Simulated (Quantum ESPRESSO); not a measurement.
# MgO: deformation potentials from strained cells

What does a small strain do to the gap and valleys of MgO? The cell was relaxed beforehand at this level; its volume lies 0.7 % over that of the starting entry.

Main program and level: Quantum ESPRESSO 7.5; DFT PBEsol, scalar-relativistic, plane waves, PseudoDojo norm-conserving pseudopotentials.

Report form: the programs' logs are mostly left out.

## 1. Starting point

Symmetry: P6_3/mmc, No. 194, hexagonal system. The conventional cell has a = 3.492 Å, b = 3.492 Å, c = 4.194 Å, α = 90.00°, β = 90.00°, γ = 120.00°. Nearest to Mg lie 5 O at 2.02 to 2.10 Å. O has 5 Mg at 2.02 to 2.10 Å nearest. Farther neighbours and most contacts between anions are not listed.

## 2. Ground state

The self-consistent density of the unstrained cell, on which its band runs build.

scf.in reads:

```
&CONTROL
  calculation = 'scf'
  prefix      = 'x'
  outdir      = './tmp'
  pseudo_dir  = './pseudo'
  tprnfor     = .true.
  tstress     = .true.
/
&SYSTEM
  ibrav       = 0
  nat         = 4
  ntyp        = 2
  ecutwfc     = 84.0
  occupations = 'fixed'
  nbnd        = 18
/
&ELECTRONS
  conv_thr         = 1.0d-12
  mixing_beta      = 0.7
  electron_maxstep = 100
/
ATOMIC_SPECIES
 Mg     24.3050  Mg.upf
 O      15.9990  O.upf
CELL_PARAMETERS angstrom
     3.492436128    0.000000000    0.000000000
    -1.746218064    3.024538408    0.000000000
     0.000000000    0.000000000    4.194192828
ATOMIC_POSITIONS crystal
 Mg     0.666666667   0.333333333   0.750000000
 Mg     0.333333333   0.666666667   0.250000000
 O      0.666666667   0.333333333   0.250000000
 O      0.333333333   0.666666667   0.750000000
K_POINTS automatic
 9 9 6 0 0 0
```

Command:

```console
> OMP_NUM_THREADS=1 mpirun -n 4 pw.x -nk 4 -in scf.in > scf.out
```

Run time: 14 s. Hardware: 4 MPI ranks of Arm Neoverse V1, shared host; peak memory 0.08 GiB; 56 s of CPU time.

This step gave:

```yaml
free_energy: -4131.0874 eV
energy_per_atom: -1032.7719 eV
volume_per_atom: 11.08 Å³
pressure: 0.01067 GPa
gap_on_the_ground_state_mesh: 3.305 eV
```

At this level the gap is 3.31 eV on the k-mesh of the self-consistent run, which can miss the band edges.

## 3. Effective masses

Central differences along 13 directions give the curvature at each extremum. Two step lengths are used, which the caption names.

bands.in reads:

```
&CONTROL
  verbosity = 'high'
  calculation = 'bands'
  prefix      = 'x'
  outdir      = './tmp'
  pseudo_dir  = './pseudo'
/
&SYSTEM
  nbnd = 26
  ibrav       = 0
  nat         = 4
  ntyp        = 2
  ecutwfc     = 84.0
  occupations = 'fixed'
/
&ELECTRONS
  diago_full_acc = .true.
  diago_thr_init = 1.0d-9
  conv_thr         = 1.0d-12
  mixing_beta      = 0.7
  electron_maxstep = 100
/
ATOMIC_SPECIES
 Mg     24.3050  Mg.upf
 O      15.9990  O.upf
CELL_PARAMETERS angstrom
     3.492436128    0.000000000    0.000000000
    -1.746218064    3.024538408    0.000000000
     0.000000000    0.000000000    4.194192828
ATOMIC_POSITIONS crystal
 Mg     0.666666667   0.333333333   0.750000000
 Mg     0.333333333   0.666666667   0.250000000
 O      0.666666667   0.333333333   0.250000000
 O      0.333333333   0.666666667   0.750000000
K_POINTS crystal
 159
   0.000000000  0.000000000  0.000000000 1
   0.004446708 -0.002223354  0.000000000 1
   0.000000000  0.003850962  0.000000000 1
   0.000000000  0.000000000  0.005340212 1
   0.003144297  0.001150893  0.000000000 1
   0.003144297 -0.004295190  0.000000000 1
   0.003144297 -0.001572149  0.003776100 1
   0.003144297 -0.001572149 -0.003776100 1
      [... 151 more points cut here ...]
```

Command:

```console
> OMP_NUM_THREADS=1 mpirun -n 4 pw.x -nk 4 -in bands.in > bands.out
```

Run time: 23 s. Hardware: 4 MPI ranks; peak memory 0.09 GiB; 91 s of CPU time.

This step gave:

- gap: 3.305 eV
- least direct gap at the extrema: 3.305 eV

Principal masses from central differences at 0.008 and 0.03 1/Å; none where several bands meet, where no mass tensor could be fitted or where the gap at the point is too small for a parabola; 0.04 and 0.08 1/Å away from Γ, extrapolated to zero step, since the plane-wave count jumps with k. Band extrema:

```
      band  point      k1      k2    k3  valleys in the zone  degeneracy  E - E_VBM (eV)  direct gap there (eV)  m1 (m_e)  m2 (m_e)  m3 (m_e)  DOS mass of one valley (m_e)  conductivity mass (m_e)  non-parabolicity (1/eV)
conduction      Γ       0       0     0                    1           1           3.305                  3.305     0.337     0.337     0.371                         0.348                    0.348                        -
   valence      Γ       0       0     0                    1           1               0                  3.305     0.393      2.03      2.04                          1.18                     0.85                        -
   valence      H  0.3333  0.3333  -0.5                    2           2         -0.3733                  8.373         -         -         -                             -                        -                        -
```

The refined gap is 3.305 eV, within a few meV of the value on the ground-state mesh.

## 4. Ground state of the strained cell: uniform, +1 %

Uniform scaling of the cell gives the volume potentials and the stiffness against it.

The cell differs from the one that the last finished run ended in (a 3.492 → 3.527 Å, b 3.492 → 3.527 Å, c 4.194 → 4.236 Å).

scf.in, as its differences from that of step 2:

```diff
@@ -17,3 +17,3 @@
 &ELECTRONS
-  conv_thr         = 1.0d-12
+  conv_thr         = 1.0d-10
   mixing_beta      = 0.7
@@ -25,5 +25,5 @@
 CELL_PARAMETERS angstrom
-     3.492436128    0.000000000    0.000000000
-    -1.746218064    3.024538408    0.000000000
-     0.000000000    0.000000000    4.194192828
+     3.527360489    0.000000000    0.000000000
+    -1.763680245    3.054783792    0.000000000
+     0.000000000    0.000000000    4.236134756
 ATOMIC_POSITIONS crystal
@@ -34,2 +34,2 @@
 K_POINTS automatic
- 9 9 6 0 0 0
+ 6 6 4 0 0 0
```

Command:

```console
> OMP_NUM_THREADS=1 mpirun -n 4 pw.x -nk 4 -in scf.in > scf.out
```

Run time: 7.7 s. Hardware: 4 MPI ranks; peak memory 0.25 GiB; 30 s of CPU time.

A gap read on the k-mesh alone can miss the band edges.

## 5. Strained cell: uniform, +1 %

The levels at the band extrema in this cell.

bands.in reads:

```
&CONTROL
  verbosity = 'high'
  calculation = 'bands'
  prefix      = 'x'
  outdir      = './tmp'
  pseudo_dir  = './pseudo'
/
&SYSTEM
  nbnd = 23
  ibrav       = 0
  nat         = 4
  ntyp        = 2
  ecutwfc     = 84.0
  occupations = 'fixed'
/
&ELECTRONS
  diago_full_acc = .true.
  diago_thr_init = 1.0d-9
  conv_thr         = 1.0d-10
  mixing_beta      = 0.7
  electron_maxstep = 100
/
ATOMIC_SPECIES
 Mg     24.3050  Mg.upf
 O      15.9990  O.upf
CELL_PARAMETERS angstrom
     3.527360489    0.000000000    0.000000000
    -1.763680245    3.054783792    0.000000000
     0.000000000    0.000000000    4.236134756
ATOMIC_POSITIONS crystal
 Mg     0.666666667   0.333333333   0.750000000
 Mg     0.333333333   0.666666667   0.250000000
 O      0.666666667   0.333333333   0.250000000
 O      0.333333333   0.666666667   0.750000000
K_POINTS crystal
 2
   0.000000000  0.000000000  0.000000000 1
   0.000000000  0.000000000  0.000000000 1
```

Command:

```console
> OMP_NUM_THREADS=1 mpirun -n 4 pw.x -nk 4 -in bands.in > bands.out
```

The job ended after 1.3 s (4 MPI ranks; peak memory 0.25 GiB; 5 s of CPU time).

From the highest filled level of the list; bands 1 to 16 are filled. Levels at the listed points:

```
k1  k2  k3  band 14 (eV)  band 15 (eV)  band 16 (eV)  band 17 (eV)  band 18 (eV)  band 19 (eV)
 0   0   0       -0.7582       -0.7582             0         3.155         9.104         11.79
 0   0   0       -0.7582       -0.7582             0         3.155         9.104         11.79
```

## 6. Ground state of the strained cell: uniform, -1 %

The opposite sign, so that central differences cancel the even orders.

The cell differs from the one that the last finished run ended in (a 3.527 → 3.458 Å, b 3.527 → 3.458 Å, c 4.236 → 4.152 Å).

scf.in, as its differences from that of step 4:

```diff
@@ -25,5 +25,5 @@
 CELL_PARAMETERS angstrom
-     3.527360489    0.000000000    0.000000000
-    -1.763680245    3.054783792    0.000000000
-     0.000000000    0.000000000    4.236134756
+     3.457511767    0.000000000    0.000000000
+    -1.728755883    2.994293024    0.000000000
+     0.000000000    0.000000000    4.152250900
 ATOMIC_POSITIONS crystal
```

Command:

```console
> OMP_NUM_THREADS=1 mpirun -n 4 pw.x -nk 4 -in scf.in > scf.out
```

It took 7.5 s on 4 MPI ranks; peak memory 0.25 GiB; 30 s of CPU time.

The run ends at a pressure of 4.19 GPa.

## 7. Strained cell: uniform, -1 %

bands.in, as its differences from that of step 5:

```diff
@@ -26,5 +26,5 @@
 CELL_PARAMETERS angstrom
-     3.527360489    0.000000000    0.000000000
-    -1.763680245    3.054783792    0.000000000
-     0.000000000    0.000000000    4.236134756
+     3.457511767    0.000000000    0.000000000
+    -1.728755883    2.994293024    0.000000000
+     0.000000000    0.000000000    4.152250900
 ATOMIC_POSITIONS crystal
```

Command:

```console
> OMP_NUM_THREADS=1 mpirun -n 4 pw.x -nk 4 -in bands.in > bands.out
```

Run time: 1.5 s. Hardware: 4 MPI ranks; peak memory 0.25 GiB.

From the highest filled level of the list; bands 1 to 16 are filled. Levels at the listed points:

```
k1  k2  k3  band 14 (eV)  band 15 (eV)  band 16 (eV)  band 17 (eV)  band 18 (eV)  band 19 (eV)
 0   0   0       -0.8342       -0.8342             0         3.459         9.588         12.26
 0   0   0       -0.8342       -0.8342             0         3.459         9.588         12.26
```

## 8. Ground state of the strained cell: along x, +1 %

A stretch along x gives the potentials and stresses for that axis.

The cell differs from the one that the last finished run ended in (a 3.458 → 3.527 Å, b 3.458 → 3.501 Å, c 4.152 → 4.194 Å, γ 120.0 → 120.2°).

relax.in reads:

```
&CONTROL
  calculation   = 'relax'
  prefix        = 'x'
  outdir        = './tmp'
  pseudo_dir    = './pseudo'
  tprnfor       = .true.
  tstress       = .true.
  forc_conv_thr = 1.5d-04
  etot_conv_thr = 1.0d-06
  nstep         = 40
/
&SYSTEM
  ibrav       = 0
  nat         = 4
  ntyp        = 2
  ecutwfc     = 84.0
  occupations = 'fixed'
  nbnd        = 18
/
&ELECTRONS
  conv_thr         = 1.0d-10
  mixing_beta      = 0.7
  electron_maxstep = 100
/
&IONS
/
ATOMIC_SPECIES
 Mg     24.3050  Mg.upf
 O      15.9990  O.upf
CELL_PARAMETERS angstrom
     3.527360489    0.000000000    0.000000000
    -1.763680245    3.024538408    0.000000000
     0.000000000    0.000000000    4.194192828
ATOMIC_POSITIONS crystal
 Mg     0.666666667   0.333333333   0.750000000
 Mg     0.333333333   0.666666667   0.250000000
 O      0.666666667   0.333333333   0.250000000
 O      0.333333333   0.666666667   0.750000000
K_POINTS automatic
 6 6 4 0 0 0
```

Command:

```console
> OMP_NUM_THREADS=1 mpirun -n 4 pw.x -nk 4 -in relax.in > relax.out
```

Elapsed: 36 s, on 4 MPI ranks; peak memory 0.25 GiB; 2.4 min of CPU time.

Step by step:

```
step  energy less that of the first step (eV)  largest force (eV/Å)
   1                                   0.0000                0.0822
   2                                  -0.0004                0.0547
   3                                  -0.0007                0.0248
   4                                  -0.0007                0.0008
   5                                  -0.0007                0.0006
```

Final coordinates:

```cif
data_structure
_symmetry_space_group_name_H-M 'P 1'
_symmetry_Int_Tables_number 1
_cell_length_a 3.5274
_cell_length_b 3.5012
_cell_length_c 4.1942
_cell_angle_alpha 90.000
_cell_angle_beta 90.000
_cell_angle_gamma 120.247
_cell_volume 44.75
loop_
_atom_site_label
_atom_site_type_symbol
_atom_site_fract_x
_atom_site_fract_y
_atom_site_fract_z
_atom_site_occupancy
Mg1 Mg 0.66739 0.33479 0.75000 1
Mg2 Mg 0.33260 0.66521 0.25000 1
O3 O 0.66751 0.33502 0.25000 1
O4 O 0.33249 0.66498 0.75000 1
```

From the first step to the last the energy fell by 0.001 eV, and the largest move was 0.005 Å (O3 and 1 other atom alike).

## 9. Strained cell: along x, +1 %

bands.in reads:

```
&CONTROL
  verbosity = 'high'
  calculation   = 'bands'
  prefix        = 'x'
  outdir        = './tmp'
  pseudo_dir    = './pseudo'
/
&SYSTEM
  nbnd = 23
  ibrav       = 0
  nat         = 4
  ntyp        = 2
  ecutwfc     = 84.0
  occupations = 'fixed'
/
&ELECTRONS
  diago_full_acc = .true.
  diago_thr_init = 1.0d-9
  conv_thr         = 1.0d-10
  mixing_beta      = 0.7
  electron_maxstep = 100
/
ATOMIC_SPECIES
 Mg     24.3050  Mg.upf
 O      15.9990  O.upf
CELL_PARAMETERS angstrom
     3.527360489    0.000000000    0.000000000
    -1.763680245    3.024538408    0.000000000
     0.000000000    0.000000000    4.194192828
ATOMIC_POSITIONS crystal
 Mg     0.667395001   0.334790002   0.750000000
 Mg     0.332604999   0.665209998   0.250000000
 O      0.667509114   0.335018227   0.250000000
 O      0.332490886   0.664981773   0.750000000
K_POINTS crystal
 2
   0.000000000  0.000000000  0.000000000 1
   0.000000000  0.000000000  0.000000000 1
```

Command:

```console
> OMP_NUM_THREADS=1 mpirun -n 4 pw.x -nk 4 -in bands.in > bands.out
```

Elapsed: 1.4 s, on 4 MPI ranks; peak memory 0.25 GiB.

From the highest filled level of the list; bands 1 to 16 are filled. Levels at the listed points:

```
k1  k2  k3  band 14 (eV)  band 15 (eV)  band 16 (eV)  band 17 (eV)  band 18 (eV)  band 19 (eV)
 0   0   0       -0.7786         -0.76             0         3.261         9.286            12
 0   0   0       -0.7786         -0.76             0         3.261         9.286            12
```

## 10. Ground state of the strained cell: along x, -1 %

The cell differs from the one that the last finished run ended in (a 3.527 → 3.458 Å, b 3.501 → 3.484 Å, γ 120.2 → 119.8°).

relax.in, as its differences from that of step 8:

```diff
@@ -30,4 +30,4 @@
 CELL_PARAMETERS angstrom
-     3.527360489    0.000000000    0.000000000
-    -1.763680245    3.024538408    0.000000000
+     3.457511767    0.000000000    0.000000000
+    -1.728755883    3.024538408    0.000000000
      0.000000000    0.000000000    4.194192828
```

Command:

```console
> OMP_NUM_THREADS=1 mpirun -n 4 pw.x -nk 4 -in relax.in > relax.out
```

Run time: 34 s. Hardware: 4 MPI ranks; peak memory 0.25 GiB.

Relaxation path:

```
step  energy less that of the first step (eV)  largest force (eV/Å)
   1                                   0.0000                0.0906
   2                                  -0.0005                0.0582
   3                                  -0.0008                0.0220
   4                                  -0.0008                0.0010
   5                                  -0.0008                0.0008
```

The relaxed structure:

```cif
data_structure
_symmetry_space_group_name_H-M 'P 1'
_symmetry_Int_Tables_number 1
_cell_length_a 3.4575
_cell_length_b 3.4837
_cell_length_c 4.1942
_cell_angle_alpha 90.000
_cell_angle_beta 90.000
_cell_angle_gamma 119.751
_cell_volume 43.86
loop_
_atom_site_label
_atom_site_type_symbol
_atom_site_fract_x
_atom_site_fract_y
_atom_site_fract_z
_atom_site_occupancy
Mg1 Mg 0.66592 0.33185 0.75000 1
Mg2 Mg 0.33408 0.66815 0.25000 1
O3 O 0.66582 0.33163 0.25000 1
O4 O 0.33418 0.66837 0.75000 1
```

The relaxation ends 0.2 meV an atom lower, with a largest force of 8.0e-4 eV/Å.

## 11. Strained cell: along x, -1 %

bands.in, as its differences from that of step 9:

```diff
@@ -26,10 +26,10 @@
 CELL_PARAMETERS angstrom
-     3.527360489    0.000000000    0.000000000
-    -1.763680245    3.024538408    0.000000000
+     3.457511767    0.000000000    0.000000000
+    -1.728755883    3.024538408    0.000000000
      0.000000000    0.000000000    4.194192828
 ATOMIC_POSITIONS crystal
- Mg     0.667395001   0.334790002   0.750000000
- Mg     0.332604999   0.665209998   0.250000000
- O      0.667509114   0.335018227   0.250000000
- O      0.332490886   0.664981773   0.750000000
+ Mg     0.665922807   0.331845612   0.750000000
+ Mg     0.334077193   0.668154388   0.250000000
+ O      0.665815590   0.331631179   0.250000000
+ O      0.334184410   0.668368821   0.750000000
 K_POINTS crystal
```

Command:

```console
> OMP_NUM_THREADS=1 mpirun -n 4 pw.x -nk 4 -in bands.in > bands.out
```

The job ended after 1.4 s (4 MPI ranks; peak memory 0.25 GiB).

From the highest filled level of the list; bands 1 to 16 are filled. Levels at the listed points:

```
k1  k2  k3  band 14 (eV)  band 15 (eV)  band 16 (eV)  band 17 (eV)  band 18 (eV)  band 19 (eV)
 0   0   0         -0.83       -0.8095             0          3.35         9.399         12.05
 0   0   0         -0.83       -0.8095             0          3.35         9.399         12.05
```

## 12. Ground state of the strained cell: along z, +1 %

A stretch along z gives the potentials and stresses for that axis.

The cell differs from the one that the last finished run ended in (a 3.458 → 3.492 Å, b 3.484 → 3.492 Å, c 4.194 → 4.236 Å, γ 119.8 → 120.0°).

scf.in, as its differences from that of step 6:

```diff
@@ -25,5 +25,5 @@
 CELL_PARAMETERS angstrom
-     3.457511767    0.000000000    0.000000000
-    -1.728755883    2.994293024    0.000000000
-     0.000000000    0.000000000    4.152250900
+     3.492436128    0.000000000    0.000000000
+    -1.746218064    3.024538408    0.000000000
+     0.000000000    0.000000000    4.236134756
 ATOMIC_POSITIONS crystal
```

Command:

```console
> OMP_NUM_THREADS=1 mpirun -n 4 pw.x -nk 4 -in scf.in > scf.out
```

Wall time 7.6 s (4 MPI ranks); peak memory 0.25 GiB; 30 s of CPU time.

The run ends at a pressure of -1.29 GPa.

## 13. Strained cell: along z, +1 %

bands.in reads:

```
&CONTROL
  verbosity = 'high'
  calculation = 'bands'
  prefix      = 'x'
  outdir      = './tmp'
  pseudo_dir  = './pseudo'
/
&SYSTEM
  nbnd = 23
  ibrav       = 0
  nat         = 4
  ntyp        = 2
  ecutwfc     = 84.0
  occupations = 'fixed'
/
&ELECTRONS
  diago_full_acc = .true.
  diago_thr_init = 1.0d-9
  conv_thr         = 1.0d-10
  mixing_beta      = 0.7
  electron_maxstep = 100
/
ATOMIC_SPECIES
 Mg     24.3050  Mg.upf
 O      15.9990  O.upf
CELL_PARAMETERS angstrom
     3.492436128    0.000000000    0.000000000
    -1.746218064    3.024538408    0.000000000
     0.000000000    0.000000000    4.236134756
ATOMIC_POSITIONS crystal
 Mg     0.666666667   0.333333333   0.750000000
 Mg     0.333333333   0.666666667   0.250000000
 O      0.666666667   0.333333333   0.250000000
 O      0.333333333   0.666666667   0.750000000
K_POINTS crystal
 2
   0.000000000  0.000000000  0.000000000 1
   0.000000000  0.000000000  0.000000000 1
```

Command:

```console
> OMP_NUM_THREADS=1 mpirun -n 4 pw.x -nk 4 -in bands.in > bands.out
```

It took 1.4 s on 4 MPI ranks; peak memory 0.25 GiB; 5.1 s of CPU time.

From the highest filled level of the list; bands 1 to 16 are filled. Levels at the listed points:

```
k1  k2  k3  band 14 (eV)  band 15 (eV)  band 16 (eV)  band 17 (eV)  band 18 (eV)  band 19 (eV)
 0   0   0       -0.8076       -0.8076             0         3.242         9.216         11.84
 0   0   0       -0.8076       -0.8076             0         3.242         9.216         11.84
```

[end of part 1 of 2]

[Launcher and loader lines and one remark on files are left out of these logs.]

[Logs are printed without paths, hosts, clocks, repeated set-up lines and the standing remarks that a program may print on its own settings, such as how far it seeks lower states.]

[Hosts, paths, dates, database ids (printed as entryN), source tags and the programs' standing remarks are cut or masked in the printed files.]
